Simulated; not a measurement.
In doubt: masses and optical values from hybrid runs of this build are listed as unsure (in some of the runs), which bears on the screening that GW takes from such a start.

Two G0W0 runs on TlBr (Pm-3m).

```xyz
2
Lattice="3.9800 0.0000 0.0000 0.0000 3.9800 0.0000 0.0000 0.0000 3.9800" Properties=species:S:1:pos:R:3 pbc="T T T"
Tl    0.0000    0.0000    0.0000
Br    1.9900    1.9900    1.9900
```

The cell and positions come from the Crystallography Open Database and are kept as given unless a step says otherwise. Spin-orbit coupling is left out unless a run names it.

The first (start HSE06, 4×4×4 mesh, 188 empty bands, screening to 120 eV, PAW set soft_1 files; 1 × NVIDIA GB200 (shared by 2 runs) with 24 threads of Arm Neoverse V2, shared host) gave, on its mesh: starting gap 2.55 eV, G0W0 gap 3.22 eV, RPA ε∞ (mean) 4.98, 7.8 s.

The second changes start from HSE06 to PBE and frequency model from contour deformation to plasmon pole. What does it give?

It gave: starting gap 1.86 eV, G0W0 gap 2.81 eV, RPA ε∞ (mean) 6.58, 3.1 s. The G0W0 gap moves by −0.41 eV, −0.69 eV from the start and +0.28 eV from the correction. Σc changes by +0.32 eV at the valence top and −0.07 eV at the conduction bottom, and Σx − Vxc between them by +0.67 eV.

Limits: not at the basis limit; no spin-orbit coupling; coarse k mesh.

[Paths, hosts, dates, memory and timing lines, banners, echoed tables and standing remarks are left out of the program output.]

[Logs are printed without paths, hosts, clocks, repeated set-up lines and the standing remarks that a program may print on its own settings, such as how far it seeks lower states.]

[Runs of the session that timed out or met a known fault of the program may be left out.]

[Cells called generated may have been cut or substituted from an entry of the Crystallography Open Database or the Materials Project.]

[Hosts, paths, dates, database ids (printed as entryN), source tags and the programs' standing remarks are cut or masked in the printed files.]
